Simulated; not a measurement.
# SbSI (Pna2_1): the gap up the ladder of methods, part 2 of 2

Aim: the gap of SbSI (Pna2_1) at several levels of theory on one structure, with the time that each takes.

Density functionals, hybrids and G0W0, plane waves, PAW. Known limits of the many-body steps: finite bands, screening cutoff and k mesh; no spin-orbit coupling in G0W0; screening cutoff under 40 eV in some runs; crude mesh.

So far. Step 7 (G0W0@HSE06, 2×2×4 mesh, 428 empty bands, screening to …): Over 10 of 12 irreducible mesh points the G0W0 gap is 2.756 eV, from k = (0.000, 0.000, 0.250) to k = (-0.500, -0.500, 0.000). The HSE06 gap of this run on the mesh is 2.468 eV. The two states that bound the G0W0 gap lie that far apart at the start, so the correction of the gap is 2.756 − 2.468 = +0.288 eV.

In doubt: masses and optical values from hybrid runs of this build are listed as unsure (steps 7, 8), which bears on the screening that GW takes from such a start.

**9. Gap and time by level**

Each gap is the least one over the points named; times are wall times on shared hosts, not benchmarks. A G0W0 time includes the run's own self-consistent start. Runs with listed points see these and the mesh alone, so an edge that moves elsewhere is missed. Rows marked * are further runs, not shown as steps, whose inputs differ from the G0W0 step on the same start in the columns given; solver thresholds can differ too. Symmetry makes (0.500, 0.500, 0.000) and (-0.500, -0.500, 0.000) one point.

```
     level   mesh       files, cutoff  bands summed, screening                            points  gap (eV)             valence top        conduction bottom  least direct gap (eV)   time
       LDA  4×2×6  soft_2 PAW, 420 eV                        -                     mesh and path     1.545   (0.500, 0.000, 0.150)    (0.500, 0.500, 0.000)                  1.677  2.6 s
   LDA+SOC  4×2×6  soft_2 PAW, 420 eV                        -            mesh and listed points     1.333   (0.500, 0.000, 0.150)    (0.500, 0.500, 0.000)                  1.505  3.3 s
     HSE06  2×2×4  soft_2 PAW, 420 eV                        -            mesh and listed points     2.356   (0.500, 0.000, 0.150)    (0.500, 0.500, 0.000)                  2.532   13 s
      PBE0  2×2×4  soft_2 PAW, 420 eV                        -            mesh and listed points     2.978   (0.500, 0.000, 0.150)    (0.500, 0.500, 0.000)                  3.201   14 s
 G0W0@LDA*  2×2×4  soft_2 PAW, 420 eV               227, 30 eV  10 of 12 irreducible mesh points     2.363   (0.000, 0.000, 0.250)  (-0.500, -0.500, 0.000)                  2.446  6.2 s
 G0W0@LDA*  2×2×4  soft_2 PAW, 420 eV               504, 60 eV  10 of 12 irreducible mesh points     2.405   (0.000, 0.000, 0.250)  (-0.500, -0.500, 0.000)                  2.475   12 s
  G0W0@LDA  2×2×4  soft_2 PAW, 420 eV              997, 100 eV  10 of 12 irreducible mesh points     2.459   (0.000, 0.000, 0.250)  (-0.500, -0.500, 0.000)                  2.514   47 s
 G0W0@LDA*  2×2×2  soft_2 PAW, 420 eV               504, 60 eV     all 8 irreducible mesh points     2.403  (-0.500, 0.000, 0.000)  (-0.500, -0.500, 0.000)                  2.433  5.5 s
G0W0@HSE06  2×2×4  soft_2 PAW, 420 eV               504, 60 eV  10 of 12 irreducible mesh points     2.756   (0.000, 0.000, 0.250)  (-0.500, -0.500, 0.000)                  2.850   45 s
 G0W0@PBE0  2×2×4  soft_2 PAW, 420 eV               504, 60 eV  10 of 12 irreducible mesh points     2.947   (0.000, 0.000, 0.250)  (-0.500, -0.500, 0.000)                  3.047   44 s
```

Computed less measured, in eV, for the reports listed at the start; nothing is added to the computed values:

```
                                          row  computed (eV)  2 eV (quoted 2022)
                                     LDA, gap          1.545              −0.455
                                 LDA+SOC, gap          1.333              −0.667
                                   HSE06, gap          2.356              +0.356
                                    PBE0, gap          2.978              +0.978
             G0W0@LDA (997 bands, 2×2×4), gap          2.459              +0.459
                              G0W0@HSE06, gap          2.756              +0.756
                               G0W0@PBE0, gap          2.947              +0.947
G0W0@LDA (997 bands, 2×2×4), least direct gap          2.514              +0.514
                 G0W0@HSE06, least direct gap          2.850              +0.850
                  G0W0@PBE0, least direct gap          3.047              +1.047
```

**10. Results**

* LDA, over mesh and path: 1.545 eV
* LDA+SOC, over mesh and listed points: 1.333 eV
* HSE06, over mesh and listed points: 2.356 eV
* PBE0, over mesh and listed points: 2.978 eV
* G0W0@LDA (997 bands, 2×2×4), over 10 of 12 irreducible mesh points: 2.459 eV
* G0W0@HSE06, over 10 of 12 irreducible mesh points: 2.756 eV
* G0W0@PBE0, over 10 of 12 irreducible mesh points: 2.947 eV
* known limits: finite bands, screening cutoff and k mesh; no spin-orbit coupling in G0W0; screening cutoff under 40 eV in some runs; crude mesh

What this shows: The rows run from 1.333 eV (LDA+SOC) to 2.978 eV (PBE0). They differ in mesh, bands and screening cutoff of G0W0 and the points over which the gap was sought as well as in level, so only pairs that share these are like for like. LDA+SOC against LDA: 1.333 − 1.545 = −0.212 eV, with the same mesh, set of files (read in its fully relativistic form for the spin-orbit run) and cutoff, and both edges at the same k points. The spin-orbit run sees mesh and listed points alone, so its gap is an upper bound: the coupling can move an edge off these points, the more so as this crystal has no centre of inversion, and the change over the zone, its sign included where it is small, is not known. PBE0 against HSE06: 2.978 − 2.356 = +0.622 eV, with the same mesh, files and cutoff, and both edges at the same k points. G0W0@HSE06 against G0W0@LDA with 504 bands: 2.756 − 2.405 = +0.351 eV, with the same mesh, files and cutoffs, and both edges at the same k points. G0W0@PBE0 against G0W0@HSE06 with 504 bands: 2.947 − 2.756 = +0.191 eV, with the same mesh, files and cutoffs, and both edges at the same k points. G0W0@LDA (997 bands, 2×2×4) moves the gap of its own start on the mesh by 2.459 − 1.633 = +0.826 eV, with other states at the edges (they lie 1.684 eV apart at the start). Over mesh and path, LDA puts the valence top at k = (0.500, 0.000, 0.150), where no G0W0 correction was computed. The G0W0 gap over the whole zone is therefore not known from this run; at its settings it can only be equal to or under the 2.459 eV found, and no correction is carried over from another point. For the start itself the gap is 1.545 eV over mesh and path and 1.633 eV on the mesh of the G0W0 run, in runs that differ in mesh (4×2×6 and 2×2×4). G0W0@HSE06 moves the gap of its own start on the mesh by 2.756 − 2.468 = +0.288 eV, between the same two levels. Over mesh and listed points, HSE06 puts the valence top at k = (0.500, 0.000, 0.150), where no G0W0 correction was computed. The G0W0 gap over the whole zone is therefore not known from this run; at its settings it can only be equal to or under the 2.756 eV found, and no correction is carried over from another point. For the start itself the gap is 2.356 eV over mesh and listed points and 2.468 eV on the mesh of the G0W0 run. G0W0@PBE0 moves the gap of its own start on the mesh by 2.947 − 3.116 = −0.169 eV, between the same two levels. Over mesh and listed points, PBE0 puts the valence top at k = (0.500, 0.000, 0.150), where no G0W0 correction was computed. The G0W0 gap over the whole zone is therefore not known from this run; at its settings it can only be equal to or under the 2.947 eV found, and no correction is carried over from another point. For the start itself the gap is 2.978 eV over mesh and listed points and 3.116 eV on the mesh of the G0W0 run. What spin-orbit coupling does to the G0W0 levels was not computed, so no sum with the G0W0 gap is formed. Against experiment, G0W0@LDA (997 bands, 2×2×4) at 2.459 eV lies +0.459 eV from 2 eV (quoted 2022). The differences hold parts that these runs do not separate: finite bands, cutoffs and mesh, points of the zone that were not corrected, the start of G0W0, spin-orbit coupling missing from it, static nuclei, no electron-hole attraction, a cell that is not a measured one, and what each experiment reads as the gap. How much each gives is not known from the steps shown. For G0W0@LDA: from 227 bands and 30 eV to 997 bands and 100 eV the gap moves by 2.459 − 2.363 = +0.096 eV (rung by rung 2.363, 2.405, 2.459 eV); bands and screening cutoff rise together, so their parts are not told apart. A line in one over the bands through the two highest rungs gives 2.459 + (2.459 − 2.405) × 504 / (997 − 504) = 2.514 eV, and through the pair below 2.405 + (2.405 − 2.363) × 227 / (504 − 227) = 2.439 eV. The two differ by 0.075 eV, not under the 0.030 eV asked, so the law does not hold well over these rungs and the limit is not known. The other G0W0 rows are shown at one basis each (504 bands), so their distance from the limit is not known here. With the 2×2×2 mesh in place of the 2×2×4 mesh and all else as in the G0W0@LDA row with 504 bands, the gap differs by 2.403 − 2.405 = −0.002 eV, and that of the start by 1.621 − 1.633 = −0.012 eV; an edge lies at another k point, so this need not be the shift of one pair of states. For G0W0@PBE0: the program's warnings for this run: coarse exchange mesh. The G0W0 runs are scalar-relativistic. G0W0@LDA runs of this series with other atomic data on the same mesh, not shown as steps, give 2.404 eV (hard PAW, 520 eV, 516 bands, screening to 60 eV; the table's row with the same empty bands and screening cutoff has 2.405 eV); where bands and cutoffs differ too, the part of the files is not isolated. A screening cutoff under 40 eV is crude: G0W0@LDA with 227 bands at 30 eV. The 2×2×2 mesh is crude for this cell: the images of its supercell lie only 8 Å apart.

Wall times in the study that this comes from, which may hold more runs than are used here (SbSI, 12 atoms), all on 1 × NVIDIA GB200 (shared by up to 2 runs) with 24 threads of Arm Neoverse V2, shared host:

| run | level | k-mesh | cutoff | empty bands | screening cutoff | frequencies | wall time |
| --- | --- | --- | --- | --- | --- | --- | --- |
| SCF and bands | LDA | 4×2×6 | 420 eV | – | – | – | 2.6 s |
| G0W0 | LDA | 2×2×4 | 420 eV | 921 | 100 eV | contour deformation | 47 s |
| SCF and bands | HSE06 | 2×2×4 | 420 eV | – | – | – | 13 s |
| SCF and bands | LDA, spin-orbit | 4×2×6 | 420 eV | – | – | – | 3.3 s |
| G0W0 | LDA | 2×2×4 | 420 eV | 151 | 30 eV | contour deformation | 6.2 s |
| G0W0 | LDA | 2×2×4 | 420 eV | 428 | 60 eV | contour deformation | 12 s |
| G0W0 | LDA | 2×2×2 | 420 eV | 428 | 60 eV | contour deformation | 5.5 s |
| G0W0 | HSE06 | 2×2×4 | 420 eV | 428 | 60 eV | contour deformation | 45 s |
| G0W0 | LDA | 2×2×4 | 520 eV | 428 | 60 eV | contour deformation | 20 s |
| SCF and bands | PBE0 | 2×2×4 | 420 eV | – | – | – | 14 s |
| G0W0 | PBE0 | 2×2×4 | 420 eV | 428 | 60 eV | contour deformation | 44 s |

[Paths, hosts, dates, memory and timing lines, banners, echoed tables and standing remarks are left out of the program output.]

[Logs are printed without paths, hosts, clocks, repeated set-up lines and the standing remarks that a program may print on its own settings, such as how far it seeks lower states.]

[Runs of the session that timed out or met a known fault of the program may be left out.]

[Cells called generated may have been cut or substituted from an entry of the Crystallography Open Database or the Materials Project.]

[Hosts, paths, dates, database ids (printed as entryN), source tags and the programs' standing remarks are cut or masked in the printed files.]

[Where an RPA ε∞ is given, it is that of the G0W0 mesh and is not shown converged in it. Names of k-points follow the symmetry that the program found, which can be lower than the space group named. Band edges on a path are those of the sampled points; other points can move an edge, and change direct to indirect where valleys lie close.]

[Hybrid gaps are those of their k-mesh and are not shown converged in it.]
